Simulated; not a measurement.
**Angle-resolved view of the (100) face of fcc Al (8-atom slab)**

Aim: the bands that angle-resolved photoemission would see on the (100) face of fcc Al (8-atom slab), and the vacuum level.

From the literature, measured:
- Work function, clean Al(100): 4.41 eV (quoted literature experimental value). Quoted in “Microstructure, Corrosion and Mechanical Properties of TiC Particles/Al-5Mg Composite Fillers for Tungsten Arc Welding of 5083 Aluminum Alloy”, 2019, pmc:6766326.
- Band energy, surface-state band bottom at Gamma-bar, energy below Fermi level: 2.76 eV (angle-resolved UPS (He I); sputtered and annealed clean single-crystal surface; Band bottom from a parabolic fit to the photoemission dispersion; Table II credits the experimental values to ref. 10). Quoted in “Theoretical analysis of the electronic structure of the stable and metastable c(2x2) phases of Na on Al(001): Comparison with angle-resolved ultra-violet photoemission spectra”, 1998, arxiv:cond-mat/9808012.

Program: an electronic-structure code. Level of theory: DFT, PBEsol, plane-wave PAW, scalar-relativistic; PAW set soft_1. Results are calculated unless marked as measured.

## Step 1: Set-up

The cell holds 8 atoms: 8 Al. Its edges and angles: a = 2.864 Å, b = 2.864 Å, c = 28.175 Å, α = 90.0°, β = 90.0°, γ = 90.0°. It derives from Al. How the cell was made: stoichiometric; both faces alike; layers: 8. Regions: L1, 1 atom (1 Al); L2, 1 atom (1 Al); L3, 1 atom (1 Al); mid, 2 atoms (2 Al); rest, 3 atoms (3 Al). Vacuum lies along c.

## Step 2: Relaxing the atoms

Levels and vacuum steps follow bond lengths, so the atoms are relaxed first. 2 atoms are held to stand for the bulk.

Input file input.yaml:

```yaml
crystal:
  lattice:
    - [2.8637824638, 0.0, 0.0]
    - [0.0, 2.8637824638, 0.0]
    - [0.0, 0.0, 28.175]
  atoms:
    - { symbol: Al, position: [0.0, 0.0, 0.751552795] }
    - { symbol: Al, position: [0.5, 0.5, 0.679680568] }
    - { symbol: Al, position: [0.0, 0.0, 0.607808341] }
    - { symbol: Al, position: [0.5, 0.5, 0.535936114] }
    - { symbol: Al, position: [0.0, 0.0, 0.464063886] }
    - { symbol: Al, position: [0.5, 0.5, 0.392191659] }
    - { symbol: Al, position: [0.0, 0.0, 0.320319432] }
    - { symbol: Al, position: [0.5, 0.5, 0.248447205] }
kpoints:
  mp_grid: { grid: [10, 10, 1] }
scf:
  occupations: { method: fermi_dirac, width: 0.05 }
  n_extra_bands: 8
hamiltonian:
  xc: pbesol
  pseudopotentials: { kind: paw, paw: { folder: soft_1 }, xc_functional: pbe }
output:
  forces: true
  write_potential: true
  volumetric_format: []
relax:
  f_tol: 0.03
  max_steps: 45
  constraints: [{ sites: [3, 4] }]
```

Command:

```sh
> dft run input.yaml --threads 4 --pin off --max-ram 11264MiB --backend cpu --events-out ev --progress --plain --runs-dir out
```

Numbers of over 12 decimals in the logs are rounded to 6 here.

Log:

```text
scf.n_extra_bands = 8 over 12 filled bands (N_el = 24.0): the run solves 20 bands
Engine: dft, aarch64-unknown-linux-gnu
Pseudopotentials: kind: paw
Pseudopotential: Al, paw, valence charge 3, recommended cutoff 420 eV (normal), soft_1/Al.paw
Functional definition: PBEsol
  exchange = pbesol_x
  correlation = pbesol_c
Crystal: 8 atoms, lattice volume = 231.070 Å³
Basis set: ecut = 420 eV, 4491 PW (Γ), exchange–correlation on 40×40×384 points (8 copies of the dense FFT grid, shifted against one another)
Bands: 20, of which v1, the nominal top of the filled ones, is band 12 counted from 1 (11 counted from 0)
Symmetry: 16 space group operations
Space group: P4/nmm (ITA 129), of the structure as read, at distance tolerance 6.1e-5 Å
k-points: 21 of 100
Non-local potential: Al, projectors of the file, l = 0: 2, l = 1: 2, l = 2: 1
PAW form: soft (Blöchl's): semilocal exchange-correlation on the pseudo side does not see the compensation charge
PAW frozen core: Al, regenerated for the run's functional, and the local potential with it (the file was generated under x = pbe(κ = 0.804, μ = 0.219515), c = pbe(β = 0.066725))
PAW one-centre angular grid: Al, 110 points (default); XC on 64 Gauss nodes
Initial density: superposition of atomic densities (neutral atoms: chi_scale 0, normalization atom)
Initial wavefunctions: pseudopotential atomic-orbital guess
Functional: x = pbesol(κ = 0.804, μ = 0.123457), c = pbesol(β = 0.046)
SCF iter   1: F=—  HF=-4196.217745 eV  |F-HF|=—  |Δ(HF+E_count)|=         —  Δρ=1.99e-2  dr2=1.20e1  ethr=3.10e-3  ⟨swp⟩=9.2  Hψ=3004  notcnv=0  defer=2
preconditioner: auto → LDOS  [metal: Δε(μ)=0.047 eV  Ē_g=6.756 eV  σ=0.050 eV  W_gap=0.22  n_scr=16 (ndim 8)  ℏωp=12.0 eV  f_vac=0.320  D(μ)=3.06/eV (n_scr^D=12)  β→1.0]
SCF iter   2: F=—  HF=-4196.261243 eV  |F-HF|=—  |Δ(HF+E_count)|=   4.35e-2  Δρ=1.64e-2  dr2=1.94e1  ethr=3.10e-3  ⟨swp⟩=5.1  Hψ=1239  notcnv=0  defer=28
SCF iter   3: F=—  HF=-4195.255382 eV  |F-HF|=—  |Δ(HF+E_count)|=    1.01e0  Δρ=3.07e-3  dr2=2.99e-2  ethr=3.10e-3  ⟨swp⟩=4.6  Hψ=1161  notcnv=0  defer=24
SCF iter   4: F=—  HF=-4195.244311 eV  |F-HF|=—  |Δ(HF+E_count)|=   1.11e-2  Δρ=6.49e-4  dr2=3.84e-3  ethr=1.25e-4  ⟨swp⟩=3.1  Hψ=844  notcnv=0  defer=24
SCF iter   5: F=—  HF=-4195.244390 eV  |F-HF|=—  |Δ(HF+E_count)|=   7.90e-5  Δρ=1.41e-4  dr2=1.72e-4  ethr=1.60e-5  ⟨swp⟩=1.9  Hψ=535  notcnv=0  defer=24
SCF iter   6: F=-4195.244424 eV  HF=-4195.244425 eV  |F-HF|=3.90e-7  |Δ(HF+E_count)|=   3.43e-5  Δρ=2.50e-5  dr2=3.54e-6  ethr=9.38e-8  ⟨swp⟩=11.1  Hψ=3707  notcnv=0
SCF 1 converged in 6 iterations: F = -4195.244424 eV  dr2 = 3.54e-6
  greatest PAW one-centre occupation: 0.482 electrons in one spin orbital (limit 2), on the Al atom at site 7 (counted from 0), in its partial waves of l = 0
relax step   1: F+E_penalty+E_count = -4195.24442435 eV  Δ(F+E_penalty+E_count) = +0.000e0 eV  max|allowed force component| = 1.437e-1 eV/Å  Δτ_max = 0.0000 Å  (6 SCF iters, dr2 threshold 2.25e-5 eV, accepted)
Initial density: handed on by an earlier stage of this run
Initial wavefunctions: those handed on with the density
iter 1 solved again at ethr=7.29e-5 eV; its pass at ethr=3.10e-3 eV (dr2=1.75e-2 eV) is discarded
SCF iter   1: F=—  HF=-4195.250203 eV  |F-HF|=—  |Δ(HF+E_count)|=         —  Δρ=9.21e-4  dr2=1.71e-2  ethr=7.29e-5  ⟨swp⟩=2.0  Hψ=1751  notcnv=0  defer=23
preconditioner: auto → LDOS  [metal: Δε(μ)=0.016 eV  Ē_g=6.582 eV  σ=0.050 eV  W_gap=0.08  n_scr=16 (ndim 8)  ℏωp=12.0 eV  f_vac=0.330  D(μ)=3.35/eV (n_scr^D=14)  β→1.0]
SCF iter   2: F=—  HF=-4195.247976 eV  |F-HF|=—  |Δ(HF+E_count)|=   2.23e-3  Δρ=4.35e-4  dr2=1.99e-3  ethr=7.11e-5  ⟨swp⟩=2.5  Hψ=626  notcnv=0  defer=23
SCF iter   3: F=—  HF=-4195.247711 eV  |F-HF|=—  |Δ(HF+E_count)|=   2.65e-4  Δρ=1.05e-4  dr2=1.47e-4  ethr=8.29e-6  ⟨swp⟩=2.4  Hψ=653  notcnv=0  defer=23
SCF iter   4: F=—  HF=-4195.247788 eV  |F-HF|=—  |Δ(HF+E_count)|=   7.64e-5  Δρ=1.80e-5  dr2=5.99e-6  ethr=6.13e-7  ⟨swp⟩=2.4  Hψ=680  notcnv=0  defer=23
SCF iter   5: F=-4195.247788 eV  HF=-4195.247788 eV  |F-HF|=4.10e-8  |Δ(HF+E_count)|=   1.11e-7  Δρ=3.54e-6  dr2=1.24e-7  ethr=5.38e-9  ⟨swp⟩=11.3  Hψ=3113  notcnv=0
SCF 2 converged in 5 iterations: F = -4195.247788 eV  dr2 = 1.24e-7
relax step   2: F+E_penalty+E_count = -4195.24778773 eV  Δ(F+E_penalty+E_count) = -3.363e-3 eV  max|allowed force component| = 6.529e-2 eV/Å  Δτ_max = 0.0416 Å  (5 SCF iters, dr2 threshold 1.29e-6 eV, accepted)
SCF iter   1: F=—  HF=-4195.249131 eV  |F-HF|=—  |Δ(HF+E_count)|=         —  Δρ=3.08e-4  dr2=1.90e-3  ethr=1.02e-4  ⟨swp⟩=2.7  Hψ=1132  notcnv=0  defer=23
preconditioner: auto → LDOS  [metal: Δε(μ)=0.020 eV  Ē_g=6.594 eV  σ=0.050 eV  W_gap=0.10  n_scr=16 (ndim 8)  ℏωp=12.0 eV  f_vac=0.332  D(μ)=3.47/eV (n_scr^D=14)  β→1.0]
SCF iter   2: F=—  HF=-4195.248848 eV  |F-HF|=—  |Δ(HF+E_count)|=   2.83e-4  Δρ=1.18e-4  dr2=1.17e-4  ethr=7.90e-6  ⟨swp⟩=2.4  Hψ=768  notcnv=0  defer=23
SCF iter   3: F=—  HF=-4195.248841 eV  |F-HF|=—  |Δ(HF+E_count)|=   7.04e-6  Δρ=3.32e-5  dr2=1.31e-5  ethr=4.86e-7  ⟨swp⟩=2.4  Hψ=667  notcnv=0  defer=23
SCF iter   4: F=—  HF=-4195.248936 eV  |F-HF|=—  |Δ(HF+E_count)|=   9.48e-5  Δρ=6.96e-6  dr2=1.03e-6  ethr=5.48e-8  ⟨swp⟩=2.1  Hψ=608  notcnv=0  defer=23
SCF iter   5: F=-4195.248936 eV  HF=-4195.248936 eV  |F-HF|=1.50e-9  |Δ(HF+E_count)|=   3.04e-8  Δρ=1.39e-6  dr2=1.17e-8  ethr=4.17e-10  ⟨swp⟩=10.9  Hψ=2913  notcnv=0
SCF 3 converged in 5 iterations: F = -4195.248936 eV  dr2 = 1.17e-8
relax step   3: F+E_penalty+E_count = -4195.24893593 eV  Δ(F+E_penalty+E_count) = -1.148e-3 eV  max|allowed force component| = 6.772e-3 eV/Å  Δτ_max = 0.0173 Å  (5 SCF iters, accepted)
NSCF: frozen V_eff on 21 k-points
the band table was solved once a step of the walk had ended and its energy, with any forces and stress, was formed, with the checks that follow a solve (3580 applications of the Hamiltonian). They found nothing against the state; the energy, forces and stress were not computed again (output.eigenvalues in the input reference)
WARN: The output density's exchange-correlation potential varies sharply where the density is thin. Do not read a vacuum level from v_tot or v_xc, or from such a field of the output density. On a cell that repeats whose density bears no net charge and no dipole along the vacuum's axis use v_es (v_loc + v_h of the components); under efield.dipole_correction with no amplitude use v_es + v_field, which holds any externa [...]
SCF converged after 5 iterations
Free energy (F): -4195.248936 eV
Harris-Foulkes:  -4195.248936 eV  (|F-HF|=1.50e-9)
Internal energy: -4195.220991 eV  (E = F + TS)
E sigma→0 (E₀):  -4195.234964 eV
Entropy (-TS):   -0.027945 eV (-3.493 meV/atom)
Fermi energy:    2.745862 eV
--- Per-component energies (eV) ---
  E_band       = -36.779610
  E_kinetic    = 174.401455
  E_local      = -5266.493790  (includes V_loc(G=0)·N_el)
  E_nonlocal   = 80.987873
  E_hartree    = 2615.954521
  E_xc         = -295.753028
  E_vxc        = -230.177383  (∫ρ·V_xc dr)
  E_paw        = -3653.439793  (= ΣΔE_a)
  E_vpaw       = -27.408276  (= ΣTr[D̂ρ^β])
  E_aug_tail   = -0.000020  (compensation charges beyond the density's cutoff)
  E_ewald      = 2148.968678
  E_core_change = 0.153112  (= ΣΔE_core)
  E_smearing   = -0.027945  (= −TS)
  E_closure    = -0.000000  (closes the sum)
  Σ components = -4195.248936   (vs F -4195.248936, Δ=0.00e0)
--- Forces (eV/Å), atoms counted from 1 ---
  atom   1  Al     0.00000000     0.00000000    -0.00227980
  atom   2  Al     0.00000000     0.00000000     0.00677245
  atom   3  Al     0.00000000     0.00000000    -0.00443129
  atom   4  Al     0.00000000     0.00000000    -0.12225735
  atom   5  Al     0.00000000     0.00000000     0.12225735
  atom   6  Al     0.00000000     0.00000000     0.00443129
  atom   7  Al     0.00000000     0.00000000    -0.00677245
  atom   8  Al     0.00000000     0.00000000     0.00227980
  max |Σ_I F_I| component: 6.51e-18 eV/Å
--- Band table (eV; the first three rows and the last of 21) ---
  k-point 0: bands = [... 8 lower, 0.3814, 2.7257, 4.5002, 6.0269, 6.7142, 7.8400, 7.9965, 8.0347, ... 4 higher]
  k-point 1: bands = [... 8 lower, 0.5481, 2.8913, 4.6565, 5.5507, 5.9433, 6.1668, 6.5443, 6.8963, ... 4 higher]
  k-point 2: bands = [... 8 lower, 1.0472, 2.7575, 3.1898, 3.4745, 3.7998, 4.5705, 5.2165, 5.6532, ... 4 higher]
  k-point 20: bands = [... 8 lower, 1.6003, 1.6003, 1.6441, 1.6441, 2.1962, 2.1962, 2.7102, 2.7102, ... 4 higher]
--- Relaxed structure (3 steps of the walk, 3 accepted, 0 SCFs on fresh bases) ---
  F+E_penalty+E_count = -4195.24893593 eV   max|allowed force component| = 6.772e-3 eV/Å
  atoms:
    - { symbol: Al, position: [0, 0, 0.752415] }
    - { symbol: Al, position: [0.5, 0.5, 0.680347] }
    - { symbol: Al, position: [0, 0, 0.607260] }
    - { symbol: Al, position: [0.5, 0.5, 0.535936114] }
    - { symbol: Al, position: [0.0, 0.0, 0.464063886] }
    - { symbol: Al, position: [0.5, 0.5, 0.392740] }
    - { symbol: Al, position: [0, 0, 0.319653] }
    - { symbol: Al, position: [0.5, 0.5, 0.247585] }
```

The job ended after 4.1 s (4 threads of Arm Neoverse V1, shared host; peak memory 0.51 GiB).

The steps of the relaxation:

```tsv
step	energy less that of the first step (eV)	largest force component (eV/Å)
1	0.0000	0.1437
2	-0.0034	0.0653
3	-0.0045	0.0068
```

The run keeps the 16 symmetry operations that it works with, so distortions that break them were not tested.

The atoms that moved most (Å):

```tsv
atom	dx	dy	dz	length
Al1	0.000	0.000	0.024	0.024
Al8	0.000	0.000	-0.024	0.024
Al7	0.000	0.000	-0.019	0.019
Al2	0.000	0.000	0.019	0.019
Al3	0.000	0.000	-0.015	0.015
Al6	0.000	0.000	0.015	0.015
```

Numbers from this step:

```
free energy               : -4195.2489 eV
energy at zero smearing   : -4195.2350 eV
smearing term TS          : 0.02794 eV
Fermi energy              : 2.746 eV
symmetry operations       : 16
work function, upper face : 4.294 eV
work function, lower face : 4.294 eV
```

The relaxation ends 0.6 meV an atom lower, with a largest force component of 0.0068 eV/Å on the free atoms.

## Step 3: Layer-resolved bands, DOS and potential

The main run: bands along the zone's path, each state's share in the top and middle regions, the DOS and the planar potential.

Input file input.yaml:

```yaml
crystal:
  lattice:
    - [2.8637824638, 0.0, 0.0]
    - [0.0, 2.8637824638, 0.0]
    - [0.0, 0.0, 28.175]
  atoms:
    - { symbol: Al, position: [0.0, 0.0, 0.7524147848] }
    - { symbol: Al, position: [0.5, 0.5, 0.6803467972] }
    - { symbol: Al, position: [0.0, 0.0, 0.6072603207] }
    - { symbol: Al, position: [0.5, 0.5, 0.535936114] }
    - { symbol: Al, position: [0.0, 0.0, 0.464063886] }
    - { symbol: Al, position: [0.5, 0.5, 0.3927396793] }
    - { symbol: Al, position: [0.0, 0.0, 0.3196532028] }
    - { symbol: Al, position: [0.5, 0.5, 0.2475852152] }
kpoints:
  mp_grid: { grid: [14, 14, 1] }
scf:
  occupations: { method: fermi_dirac, width: 0.05 }
  n_extra_bands: 9
hamiltonian:
  xc: pbesol
  pseudopotentials: { kind: paw, paw: { folder: soft_1 }, xc_functional: pbe }
output:
  forces: true
  write_potential: true
  volumetric_format: []
  dos:
    projected: true
    de: 0.05
    e_range: [-30, 12]
    method: { smearing: { sigma: 0.15, scheme: gaussian } }
  eigenstates:
    kpoints:
      - [0.5, 0.5, 0.0]
      - [0.475, 0.475, 0.0]
      - [0.45, 0.45, 0.0]
      - [0.425, 0.425, 0.0]
      - [0.4, 0.4, 0.0]
      - [0.375, 0.375, 0.0]
      # [... 40 more points ...]
      - [0.5, 0.42857143, 0.0]
      - [0.5, 0.46428571, 0.0]
    e_range: [-8.0, 4.0]
    unfold:
      supercell_matrix: [[1, 0, 0], [0, 1, 0], [0, 0, 1]]
      layers:
        axis: 3
        edges: [0.105615, 0.356197, 0.391388, 0.608612, 0.643803, 0.894384]
```

Log:

```text
[...]
Crystal: 8 atoms, lattice volume = 231.070 Å³
Basis set: ecut = 420 eV, 4491 PW (Γ), exchange–correlation on 40×40×384 points (8 copies of the dense FFT grid, shifted against one another)
Bands: 21, of which v1, the nominal top of the filled ones, is band 12 counted from 1 (11 counted from 0)
Symmetry: 16 space group operations
[...]
k-points: 36 of 196
[...]
SCF iter   1: F=—  HF=-4196.259768 eV  |F-HF|=—  |Δ(HF+E_count)|=         —  Δρ=2.02e-2  dr2=1.29e1  ethr=3.10e-3  ⟨swp⟩=8.9  Hψ=5253  notcnv=0  defer=7
[...]
SCF iter   7: F=-4195.249730 eV  HF=-4195.249730 eV  |F-HF|=8.59e-9  |Δ(HF+E_count)|=   3.09e-7  Δρ=2.05e-6  dr2=3.83e-8  ethr=4.17e-10  ⟨swp⟩=20.6  Hψ=7267  notcnv=0
SCF 1 converged in 7 iterations: F = -4195.249730 eV  dr2 = 3.83e-8
[...]
NSCF: frozen V_eff on 48 k-points
[...]
SCF converged after 7 iterations
Free energy (F): -4195.249730 eV
[...]
Internal energy: -4195.222601 eV  (E = F + TS)
E sigma→0 (E₀):  -4195.236166 eV
Entropy (-TS):   -0.027129 eV (-3.391 meV/atom)
Fermi energy:    2.693854 eV
[...]
--- Forces (eV/Å), atoms counted from 1 ---
  atom   1  Al     0.00000000     0.00000000    -0.04404196
  atom   2  Al    -0.00000000     0.00000000    -0.12053910
  atom   3  Al     0.00000000     0.00000000     0.06198052
  atom   4  Al     0.00000000     0.00000000    -0.10850112
  atom   5  Al     0.00000000     0.00000000     0.10850112
  atom   6  Al     0.00000000     0.00000000    -0.06198052
  atom   7  Al    -0.00000000     0.00000000     0.12053910
  atom   8  Al     0.00000000     0.00000000     0.04404196
  max |Σ_I F_I| component: 1.39e-17 eV/Å
--- Band table (eV; the first three rows and the last of 36) ---
  k-point 0: bands = [... 8 lower, 0.3959, 2.7479, 4.5105, 6.0188, 6.6848, 7.8234, 7.9780, 8.0829, ... 5 higher]
  k-point 1: bands = [... 8 lower, 0.4809, 2.8331, 4.5930, 6.1004, 6.3863, 6.7311, 6.8156, 7.3196, ... 5 higher]
  k-point 2: bands = [... 8 lower, 0.7358, 3.0763, 4.4321, 4.6445, 5.0060, 5.3375, 6.1290, 6.3923, ... 5 higher]
  k-point 35: bands = [... 8 lower, 1.6462, 1.6462, 1.6684, 1.6684, 2.2232, 2.2232, 2.7428, 2.7428, ... 5 higher]
```

It took 6.7 s on 4 threads; peak memory 0.56 GiB.

Reading the cycles: dr2 is the Hartree energy of the density residual (eV), the measure of convergence; HF is the Harris–Foulkes estimate of the energy, which meets the free energy F at convergence.

This step gave:

* free energy: -4195.2497 eV
* energy at zero smearing: -4195.2362 eV
* smearing term TS: 0.02713 eV
* Fermi energy: 2.694 eV
* zero of energy: Fermi level
* share of occupied states in no projected shell: 0.0143 of the occupied states in the window
* DOS at the Fermi level: 3.344 states/eV/cell
* work function, upper face: 4.302 eV
* work function, lower face: 4.302 eV

A(k,E), total over k along the path and E. Zero: Fermi level.

Ten even steps from '_' (0.02 eV⁻¹) to '@' (6.66 eV⁻¹), each cell a mean:
```
--====--++--======____________----::__..::--==--..__--##++==
====++====++----::::__________::--....::::::..____..--++**==
**##==--++**--::____::......::..::....::..______..--..++**++
****--====--==..________..______::::::::::____..==....==####
**++++++====--..________________..::::::..::----....--..##**
@@##++==--==::..________________::==::....--::____::::::==@@
##++==--==::......______________::::::..::______::::..----##
++==--==--..__..__....______..::__----..::....----..--::--++
++++==--....__....__..::::::..__..::..::::====::__::::--==++
**==--......____....__________......--::::....__::--::--==**
::--......__..____..::..__......____--..::....----..----++--
__::::......__..______..::..______..----::====::..----++==__
__::........__....______________......--::......----==++..__
____::....__..__..______________..__..----..::==--==++--____
____::........____....______....____..----==--::====++______
____..::....__..____..::::::..____..__::--::--====++::______
______::......__..______________..__....==++====++--________
______::......__....__________....__....====++++==__________
______..::......__..::......::..__..__..::**++--____________
________::........____......____........::::..______________
________::::........__________....__..::::__________________
__________::....__....______....__....::____________________
```
Columns: k along the path (Å⁻¹) from 0 to 3.75; rows upwards: E (eV) from -7.7 to 1.19.

A(k,E), top over k along the path and E. Zero: Fermi level.

Ten even steps from '0' (0.01 eV⁻¹) to '9' (1.56 eV⁻¹), each cell a mean:
```
454464444000000332123465103765
555456332210000231133320023475
675466420122222121122000141576
664554510001110022332002411477
756545310000000012331344114166
975443221000000025322321032339
645441212100000023312001331336
654421121210001214322114313247
654211012023232122222552132355
442111002200100121332111232454
131110100221112200313113324451
022111110012321001242442144620
011111011000000011142111435400
003110102100000120133134355200
002211110210001200124543554000
001211020012221001023236541000
000221111000000011114655520000
000121101100000110113555200000
000121110121112101022431000000
000022111001220011122100000000
000012111100000111131000000000
000002210120001101220000000000
```
Columns: k along the path (Å⁻¹) from 0 to 3.75; rows upwards: E (eV) from -7.7 to 1.19.

A(k,E), middle over k along the path and E. Zero: Fermi level.

Values in eV⁻¹, 12 rows by 16 columns, each cell a mean:
```
0.95 1.21 1.02 1.15 0.95 0.17 0.06 0.10 0.82 0.38 0.43 0.45 0.34 0.28 1.46 1.16
1.58 1.04 1.17 0.95 0.32 0.34 0.41 0.40 0.53 0.40 0.42 0.15 0.23 0.75 1.09 1.39
1.64 1.35 1.17 0.85 0.11 0.04 0.06 0.05 0.28 0.57 0.43 0.79 0.83 0.36 0.60 1.86
2.16 1.22 1.03 0.38 0.24 0.08 0.03 0.05 0.32 0.68 0.44 0.31 0.28 0.56 0.55 2.00
1.23 1.13 0.68 0.17 0.20 0.25 0.26 0.27 0.20 0.65 0.57 0.63 0.61 0.47 0.74 1.11
1.44 0.66 0.26 0.29 0.13 0.20 0.12 0.17 0.19 0.57 0.61 0.29 0.48 0.60 0.90 1.51
0.49 0.43 0.29 0.27 0.20 0.09 0.19 0.14 0.10 0.53 0.72 0.68 0.52 0.88 1.23 0.61
0.14 0.62 0.30 0.23 0.33 0.21 0.07 0.12 0.38 0.24 0.81 0.84 0.97 0.91 1.21 0.09
0.04 0.54 0.38 0.25 0.19 0.32 0.44 0.41 0.16 0.26 0.75 0.82 0.89 1.43 0.36 0.04
0.02 0.38 0.47 0.28 0.25 0.18 0.09 0.12 0.29 0.25 0.60 1.10 1.56 0.77 0.06 0.02
0.02 0.09 0.58 0.35 0.25 0.23 0.33 0.30 0.18 0.31 0.51 1.33 0.62 0.09 0.03 0.02
0.01 0.02 0.53 0.41 0.28 0.28 0.13 0.21 0.28 0.38 0.61 0.17 0.07 0.03 0.02 0.01
```
Columns: k along the path (Å⁻¹) from 0 to 3.75; rows upwards: E (eV) from -7.7 to 1.19.

(Part 1 of 2 ends here.)

[Logs are printed without paths, hosts, clocks, repeated set-up lines and the standing remarks that a program may print on its own settings, such as how far it seeks lower states.]

[Hosts, paths, dates, database ids (printed as entryN), source tags and the programs' standing remarks are cut or masked in the printed files.]

[Maps of the electrostatic potential energy from the program leave out the sawtooth potential of an applied field or a dipole correction, so their vacuum need not be flat; work functions include it.]
